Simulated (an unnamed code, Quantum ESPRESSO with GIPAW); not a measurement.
# AlPO4 (Berlinite): from the crystal structure to its NMR spectrum, part 2 of 2

What would the 31P NMR spectrum of AlPO4 (Berlinite) look like, and which site gives which line?

Solid-state NMR of this phase has given these values. 31P isotropic shift -24 ppm, in “Formation of Geopolymers Using Sodium Silicate Solution and Aluminum Orthophosphate” (2020; PMC7560488). Shifts are on the scales named with the reference lines below. The 27Al shift is 45 ppm against aqueous Al3+, in “On the use of atomistic simulations to aid bulk metallic glasses structural elucidation with solid-state NMR” (2017; PMC5571217), quoting earlier work.

Quantum ESPRESSO with GIPAW; PBEsol.

So far. Step 3 (Shieldings): In this run the largest span is that of O(1) (site symmetry 1), with principal values 148.4, 153.3 and 237.4 ppm.

## (4) Field gradients

Level of this step: DFT, PBEsol, plane-wave PAW, default files, scalar-relativistic, field gradients (unnamed code).

27Al and 17O have a quadrupole moment, which couples to the field gradient and broadens the lines. The gradient is a property of the ground-state density and needs no response; it is taken from a second code that counts the whole PAW charge. C_Q = eQV_zz/h, with Q = 0.1466 barn for 27Al, -0.02558 barn for 17O.

This step: DFT, PBEsol, plane-wave PAW, default files (PAW set soft_2), scalar-relativistic, field gradients (unnamed code), on the same atoms.

File input.yaml:

```yaml
crystal:
  lattice:
    - [4.9438, 0.0, 0.0]
    - [-2.4719, 4.2814563912, 0.0]
    - [0.0, 0.0, 10.9498]
  atoms:
    - { symbol: P, position: [0.5361690891, 0.5361690891, 0.0] }
    - { symbol: P, position: [0.0, 0.4638309109, 0.3333333333] }
    - { symbol: P, position: [0.4638309109, 0.0, 0.6666666667] }
    - { symbol: Al, position: [0.5360290884, 0.5360290884, 0.5] }
    - { symbol: Al, position: [0.0, 0.4639709116, 0.8333333333] }
    - { symbol: Al, position: [0.4639709116, 0.0, 0.1666666667] }
    - { symbol: O, position: [0.149944718, 0.7375673398, 0.7148300206] }
    - { symbol: O, position: [0.850055282, 0.5876226218, 0.9518366461] }
    - { symbol: O, position: [0.5876226218, 0.850055282, 0.0481633539] }
    - { symbol: O, position: [0.7375673398, 0.149944718, 0.2851699794] }
    - { symbol: O, position: [0.2624326602, 0.4123773782, 0.3814966872] }
    - { symbol: O, position: [0.4123773782, 0.2624326602, 0.6185033128] }
    - { symbol: O, position: [0.1174779858, 0.7032395565, 0.2287881526] }
    - { symbol: O, position: [0.8825220142, 0.5857615707, 0.4378785141] }
    - { symbol: O, position: [0.5857615707, 0.8825220142, 0.5621214859] }
    - { symbol: O, position: [0.7032395565, 0.1174779858, 0.7712118474] }
    - { symbol: O, position: [0.2967604435, 0.4142384293, 0.8954548193] }
    - { symbol: O, position: [0.4142384293, 0.2967604435, 0.1045451807] }
kpoints:
  mp_grid: { grid: [4, 4, 2] }
scf:
  occupations: { method: fixed }
hamiltonian:
  xc: pbesol
output:
  forces: false
  stress: false
  efg: { quadrupole_moments_barn: { Al: 0.1466, O: -0.02558 } }
```

Started as:

```
dft run input.yaml --threads 8 --pin off --max-ram 16384MiB --backend cpu --events-out ev --progress --plain --runs-dir out
```

Output:

```text
[... set-up, SCF cycles and energies left out ...]
--- PAW observables at the nuclei: V_zz in 10²¹ V/m², potentials from the cell's mean, atoms counted from 1 ---
  atom   1  P  V_zz =    +0.468616   η = 0.8044   by run symmetry: allowed
  atom   2  P  V_zz =    +0.468616   η = 0.8044   by run symmetry: allowed
  atom   3  P  V_zz =    +0.468616   η = 0.8044   by run symmetry: allowed
  atom   4  Al V_zz =    +1.037309   η = 0.3475   by run symmetry: allowed   C_q = +3.6770 MHz
  atom   5  Al V_zz =    +1.037309   η = 0.3475   by run symmetry: allowed   C_q = +3.6770 MHz
  atom   6  Al V_zz =    +1.037309   η = 0.3475   by run symmetry: allowed   C_q = +3.6770 MHz
  atom   7  O  V_zz =   +10.275169   η = 0.1474   by run symmetry: allowed   C_q = -6.3554 MHz
  atom   8  O  V_zz =   +10.275169   η = 0.1474   by run symmetry: allowed   C_q = -6.3554 MHz
  atom   9  O  V_zz =   +10.275169   η = 0.1474   by run symmetry: allowed   C_q = -6.3554 MHz
  atom  10  O  V_zz =   +10.275169   η = 0.1474   by run symmetry: allowed   C_q = -6.3554 MHz
  atom  11  O  V_zz =   +10.275169   η = 0.1474   by run symmetry: allowed   C_q = -6.3554 MHz
  atom  12  O  V_zz =   +10.275169   η = 0.1474   by run symmetry: allowed   C_q = -6.3554 MHz
  atom  13  O  V_zz =   +10.332159   η = 0.2006   by run symmetry: allowed   C_q = -6.3907 MHz
  atom  14  O  V_zz =   +10.332159   η = 0.2006   by run symmetry: allowed   C_q = -6.3907 MHz
  atom  15  O  V_zz =   +10.332159   η = 0.2006   by run symmetry: allowed   C_q = -6.3907 MHz
  atom  16  O  V_zz =   +10.332159   η = 0.2006   by run symmetry: allowed   C_q = -6.3907 MHz
  atom  17  O  V_zz =   +10.332159   η = 0.2006   by run symmetry: allowed   C_q = -6.3907 MHz
  atom  18  O  V_zz =   +10.332159   η = 0.2006   by run symmetry: allowed   C_q = -6.3907 MHz
[the lines on potentials at the nuclei are left out]
```

It took 1.2 s on 8 threads of Arm Neoverse V2, shared host; peak memory 0.7 GiB; 7 s of CPU time.

gipaw.x (job efg) gives them too; on PAW files it lacks the augmentation charge of neighbouring atoms. V_zz in 10²¹ V/m²:

```tsv
site	unnamed code	gipaw.x	η_Q, first	η_Q, second
P	0.469	0.459	0.80	0.85
Al	1.037	0.984	0.35	0.40
O(1)	10.275	9.753	0.15	0.15
O(2)	10.332	9.805	0.20	0.21
```

Gradients over 0.05 agree within 6 %.

Among nuclei of half-integer spin the second-order effect is largest for 17O on O(2) (spin 5/2, C_Q -6.39 MHz): at 9.4 T it moves the centre of gravity of the MAS line by -84 ppm from δ_iso, and by a quarter of that at twice the field, by δ_Q = −(3/40)(C_Q/ν0)²(1 + η²/3)[I(I+1) − 3/4]/[I²(2I−1)²] × 10⁶ ppm with ν0 = 54.3 MHz.

## (5) Sites, surroundings and shifts

A shielding is counted from the bare nucleus and a shift from a reference compound, with the opposite sign. A fitted line does better than one reference, as its slope takes up part of the functional's error.

To turn shieldings into shifts, lines fitted to measured solids are used. 31P: δ = (270.5 − σ) / 1.170, zero at H3PO4 85%, fitted to 8 measured values, from BPO4, CaP2H6O9, CsH2PO4, GaPO4, Li3PO4, Na2PHO4 and NH4H2PO4, with a scatter of 1.1 ppm r.m.s. (this compound left out), on σ without the shape term. Kinds of site that fitted badly were split off after the misses were seen, so the scatter is that of the points kept.

Covalently bonded atoms count as neighbours within 1.18 times the sum of their radii. Otherwise a cation's neighbours lie within 1.2 times its shortest bond (1.3 for large cations, each anion's radius taken off where they differ), and an anion's are the cations that count it.

```tsv
site	atom no.	atoms in cell	surroundings	bonds (Å)	δ_iso (ppm)	C_Q (MHz)	η_Q
P	1	3	PO4, Q4(4Al)	1.536	-24.0	-	-
Al	4	3	AlO4	1.74 to 1.75	-	3.68	0.35
O(1)	7	6	bridging Al-O-P, 140°	1.53 to 1.75	-	-6.36	0.15
O(2)	13	6	bridging Al-O-P, 141°	1.54 to 1.74	-	-6.39	0.20
```

The 2 O sites spread over 1.6 ppm in shielding, from O(2) (least shielded) to O(1).

Simulated spectrum, 31P MAS at 15 kHz, 18.8 T (324.3 MHz), lines broadened by 1.2 ppm; rigid lattice, with dipolar and J couplings left out: a single narrow line at -24.0 ppm.

Simulated spectrum: 27Al fast MAS, 9.4 T (104.4 MHz), central transition to second order, lines broadened by 1 ppm; the axis counts ppm from the isotropic position of Al, as −Δσ; rigid lattice, with dipolar and J couplings and satellite transitions left out.

offset (ppm), intensity and a bar:
```
      3.6       0.00 
      2.7       0.00 
      1.9       0.00 
      1.0       0.01 
      0.3       0.01 
     -0.6       0.07 ##
     -1.4       0.40 ############
     -2.2       0.56 #################
     -3.1       0.64 ###################
     -3.9       0.78 ########################
     -4.7       0.99 ##############################
     -4.8       1.00 ##############################
     -5.5       0.86 ##########################
     -6.4       0.73 ######################
     -7.2       0.68 ####################
     -8.0       0.67 ####################
     -8.9       0.69 #####################
     -9.7       0.78 #######################
    -10.5       0.95 ############################
    -10.5       0.95 ############################
    -11.3       0.68 #####################
    -12.2       0.49 ###############
    -13.0       0.41 ############
    -13.8       0.28 ########
    -14.7       0.13 ####
    -15.5       0.11 ###
    -16.3       0.10 ###
    -17.1       0.09 ###
    -18.0       0.09 ###
    -18.8       0.06 ##
    -19.6       0.01 
    -20.4       0.00 
    -21.2       0.00 
    -22.1       0.00 
    -22.9       0.00 
    -23.7       0.00
```

Most prominent maxima (ppm: height): -4.8: 1.00, -10.5: 0.95.

## (6) What the settings change

Each row names what was changed: the structure as given shows what the relaxation did; another functional shows how far the paramagnetic term hangs on the exchange-correlation form.

Changes of σ_iso (ppm) against the run above (PBEsol, cutoffs 55 and 330 Ry, mesh 4×4×2).

```tsv
run	f-sum miss	P	Al	O(1)	O(2)
structure as given	0.0056	+7.0	-0.3	+5.4	+5.4
LDA	0.0053	-16.6	-11.0	-8.8	-8.6
```

The largest move is -16.6 ppm, on P, from LDA.

## (7) Comparison with the measured values

```tsv
quantity	site	measured	calculated	difference
31P isotropic shift (ppm)	P	-24	-24.0	-0.0
```

Without a fitted line the measured shift still tests the calculation: for an exact theory σ + δ is one number for all compounds of a nucleus, up to the shape term, which is left out of σ and differs by some ppm between compounds.

```tsv
nucleus, site	σ_iso (ppm)	measured δ (ppm)	σ + δ (ppm)	σ + δ of other compounds, same level
27Al, Al	507.3	45	552.3	Al2O3 544.9
```

## (8) Summary of results

```yaml
31p_shift: -24.0 ppm
27al_shielding_without_shape_term: 507.3 ppm
27al_size_of_c_q: 3.68 MHz
17o_shielding_without_shape_term: 178.1, 179.7 ppm
17o_size_of_c_q: 6.39, 6.36 MHz
```

31P has one site (PO4, Q4(4Al)), with isotropic shift -24.0 ppm. For 27Al, σ + δ is 552.3 ppm here and 544.9 ppm in Al2O3: with that reference and slope one the shift would be off by -7.4 ppm. Verdict on the shifts: 31P good, missed by 0.026 ppm at most, within the scatter of its line. A finer mesh and a higher cutoff were not carried through on these files. The largest change with the functional is 16.6 ppm in absolute shielding; part of that drops out once each functional has its own reference line. In PBE checks against another PAW code, field gradients made this way came out 2 to 6 % larger on O (three silicas and corundum) and 10 % smaller on Al (corundum alone). This build of gipaw.x prints that it is not audited and that its numbers are no references by themselves. It also reports spline_ps as false although the input sets it; why was not traced.

[Banner, clock, file and message-heading lines were taken out of the pw.x and gipaw.x logs.]

[Logs are printed without paths, hosts, clocks, repeated set-up lines and the standing remarks that a program may print on its own settings, such as how far it seeks lower states.]

[Hosts, paths, dates, database ids (printed as entryN), source tags and the programs' standing remarks are cut or masked in the printed files.]

[Where no reference line passes its bar on scatter, no shift is given, so a measured shift of this compound may stand uncompared.]

[This study's Quantum ESPRESSO runs used a patched development version (8.0dev).]
